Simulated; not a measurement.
# W_Na (+3) in a 56-atom cell of Na2WO4 (Fd-3m), part 2 of 2

One charge state (+3) of a antisite in Na2WO4 (Fd-3m), run in a cell of 56 host atoms with 1 Na taken out and 1 W put in.

Plane-wave PAW DFT, PBEsol; relaxation and single points of a defect supercell at fixed charge in a uniform background.

So far. Step 2 (Geometry, PBEsol): After 60 cycles the residual stands at 1.2, against 1.3 at cycle 31 and a least value of 0.26. The cap of 60 cycles in the input ended the loop.

### 4. Levels and charges at this geometry

Level of this step: plane-wave PAW DFT, PBEsol; single point of a charged defect supercell on the structure relaxed with PBEsol.

Defect states can disperse in a cell of this size, so the energy is taken again at a 2×2×2 shifted mesh, on the relaxed structure. This run also reports how far each state near the gap is spread.

The sampling is now a 2×2×2 shifted mesh.

qp3.point/input.yaml reads:

```yaml
crystal:
  checkpoint: "../qp3.relax_smeared.run"
  host: checkpoint
total_charge: 3
basis:
  ecutwfc: 420
  xc_grid: 2
hamiltonian:
  xc: pbesol
kpoints:
  mp_grid: { grid: [2, 2, 2], shift: [0.5, 0.5, 0.5] }
scf:
  occupations: { method: fermi_dirac, width: 0.01 }
  max_iter: 60
output:
  forces: true
  eigenvalues: true
  charged_corrections:
    epsilon: 2.87
    static_epsilon: 6.09
    defect_position: [0.875, 0.375, 0.625]
  eigenstates: { localisation: true }
  populations: true
checkpoint:
  read: "../qp3.relax_smeared.run"
  write: "../qp3.point.run"
  compress: false
  write_wavefunctions: false
  write_every: 100000
```

Command:

```bash
> dft run input.yaml --threads 4 --pin off --max-ram 7536MiB --backend cpu --events-out ev --progress --plain --runs-dir out
```

Numbers of over 12 decimals in the logs are rounded to 6 here.

The log of the run:

```text
[...]
crystal.checkpoint: the structure is that of <dir>, a `relax` run, at its step 6: its result, under pbesol at a charge of 3 e; 56 atoms read, 0 with a starting moment; crystal.structure_sha256 for this input is
[...]
Crystal: 56 atoms, lattice volume = 755.835 Å³
Basis set: ecut = 420 eV, 14771 PW (Γ), exchange–correlation on 128×128×128 points (8 copies of the dense FFT grid, shifted against one another)
Bands: 281, of which v1, the nominal top of the filled ones, is band 225 counted from 1 (224 counted from 0)
Symmetry: 1 space group operations
[...]
k-points: 4 of 8 (time reversal used)
[...]
Stability of the state it starts from, as read at its close in the unpolarized treatment: not read negative (Ritz values of 1 − χ₀K, real part plus size of imaginary part, from 1.0 to 1.1, by its mixing steps under no symmetry)
[...]
iter 1 solved again at ethr=8.89e-7 eV; its pass at ethr=3.10e-3 eV (dr2=4.00e-3 eV) is discarded
[...]
SCF iter  33: F=-132452.393050 eV  HF=-132452.393050 eV  |F-HF|=4.44e-8  |Δ(HF+E_count)|=   3.58e-9  Δρ=2.72e-6  dr2=7.89e-8  ethr=2.22e-11  ⟨swp⟩=3.0  Hψ=2756  notcnv=0
SCF 1 converged in 33 iterations: F = -132452.393050 eV  dr2 = 7.89e-8
[...]
SCF converged after 33 iterations
Free energy (F): -132452.393050 eV
[...]
Internal energy: -132452.361839 eV  (E = F + TS)
E sigma→0 (E₀):  -132452.377444 eV
Entropy (-TS):   -0.031212 eV (-0.557 meV/atom)
Fermi energy:    7.860524 eV
[...]
--- Forces (eV/Å), atoms counted from 1 ---
  atom   1  Na    -0.00032709     0.00111779    -0.00012674
  atom   2  Na    -0.00079913     0.00062603    -0.00090296
  atom   3  Na     0.00017400    -0.00040870    -0.00011607
  [... 4 atoms left out ...]
  atom   8  Na     0.00045567    -0.00133472    -0.00009128
  [... 2 atoms left out ...]
  atom  11  W      0.00271449     0.00018231     0.00222593
  [... 3 atoms left out ...]
  atom  15  Na     0.00124067     0.00049639     0.00053768
  [... 12 atoms left out ...]
  atom  28  O      0.00288214    -0.01064129     0.00191253
  atom  29  O     -0.00078689     0.00226080    -0.00028540
  [... 9 atoms left out ...]
  atom  39  O      0.00131463    -0.00072449     0.01573831
  [... 3 atoms left out ...]
  atom  43  O     -0.00329990     0.00976521    -0.00269033
  [... 3 atoms left out ...]
  atom  47  O      0.00173952    -0.00205552    -0.00112100
  [... 7 atoms left out ...]
  atom  55  O     -0.00228067     0.00024280    -0.01553257
  [... 1 atom left out ...]
  max |Σ_I F_I| component: 5.38e-5 eV/Å
--- Charged-cell corrections in eV (Makov–Payne, q = +3.000 e, ε = 2.870 of the electrons, 6.090 with the ions) ---
[...]
E_corr1          = +7.032529  (monopole, q²α_M/2εL)
  F Makov-Payne    = n/a  (the rows are of the electrons' constant alone; dft place-levels tells what screens the charge)
[...]
--- Band table (eV) ---
[...]
[... further k-points left out ...]
--- Löwdin populations: 56 sites ---
  site symbol       q [e]
     0     Na      8.2506
     1     Na      8.2541
     2     Na      8.2506
  [... 4 atoms left out ...]
     7     Na      8.2506
  [... 2 atoms left out ...]
    10      W     12.5076
  [... 3 atoms left out ...]
    14     Na      8.2506
  [... 12 atoms left out ...]
    27      O      6.6919
    28      O      6.6917
  [... 9 atoms left out ...]
    38      O      6.6918
  [... 3 atoms left out ...]
    42      O      6.6918
  [... 3 atoms left out ...]
    46      O      6.6916
  [... 7 atoms left out ...]
    54      O      6.6919
  [... 1 atom left out ...]
  spilling = 0.004400 (of n_electrons = 450.000000)
```

Elapsed: 1.8 min, on 4 threads of Arm Neoverse V2, shared host; peak memory 3.9 GiB; 6.9 min of CPU time.

Under PBEsol at a 2×2×2 shifted mesh the largest force component on this structure is 0.02 eV/Å.

From eigenstates.tsv, first k-point; energies on the run's zero. The participation number counts the atoms that a state is spread over, of 56; bands count from 0.

```tsv
spin	band	energy (eV)	occupation	participation	largest share on	share
both	220	4.814	2.00	10.4	O48	0.13
both	221	4.857	2.00	8.4	O38	0.17
both	222	4.857	2.00	8.1	O34	0.17
both	223	4.924	2.00	7.0	O30	0.16
both	224	7.856	1.25	3.2	W11	0.55
both	225	7.874	0.40	3.7	W11	0.50
both	226	7.878	0.28	3.7	W11	0.50
both	227	9.407	0.00	13.1	W21	0.12
both	228	9.409	0.00	13.4	W19	0.15
both	229	9.582	0.00	20.7	W19	0.08
both	230	9.687	0.00	13.4	W24	0.13
```

Valence electrons by atom (Löwdin), nearest atoms first, with the excess over far atoms of the same element, which can also hold differences between inequivalent host sites (the log counts sites from 0):

```tsv
atom	distance from the centre (Å)	electrons	excess
W11	0.01	12.508	0.287
O47	2.02	6.692	0.004
O28	2.02	6.692	0.004
O39	2.03	6.692	0.004
O43	2.03	6.692	0.004
O55	2.03	6.692	0.004
O29	2.04	6.692	0.004
Na3	3.33	8.251	0.000
```

### 5. Summary of results

* charge: +3
* total moment: none, the run has no spin polarisation
* energy over the lowest state of this charge, uncorrected: 0.47 eV
* energy gained in the first finished relaxation of this state as set up: 6.41 eV, from the randomly displaced start
* largest displacement from the ideal sites: 0.36 Å
* neighbours of W11: O 2.03, O 2.03, O 2.03, O 2.03, O 2.03, O 2.03 Å
* move of W11 off its site: 0.00 Å
* states at the filling edge: filled in part

What this shows: At charge +3 the cell relaxes by 6.41 eV from its start (a figure that depends in part on that start) in its first finished relaxation; after the last one (PBEsol) atoms stand up to 0.36 Å from the ideal sites. Another run of this charge, with another spin or start, lies 0.47 eV lower under PBEsol at a 2×2×2 shifted mesh, so this is not the ground state. The energy fell by 6.414 eV from the randomly displaced start; against the sites as typed, O29 ends farthest off, by 0.36 Å, once the mean shift is taken out. Under PBEsol at a 2×2×2 shifted mesh, some levels at the filling edge are filled in part, under a smearing of 0.01 eV. Fixed occupations did not converge here, and a width of 0.01 eV did. Keep in mind: PBEsol makes the gap too small and tends to spread out bound carriers; spin–orbit coupling, which can matter with heavy atoms, is left out.

[Logs are printed without paths, hosts, clocks, repeated set-up lines and the standing remarks that a program may print on its own settings, such as how far it seeks lower states.]

[Hosts, paths, dates, database ids (printed as entryN), source tags and the programs' standing remarks are cut or masked in the printed files.]

[A defect's name tells the site on which it was built; relaxed atoms can leave that site.]

[For some hosts the program warned that the k-mesh of the response run may be too coarse for force constants and the static dielectric constant; such warnings are not shown here.]
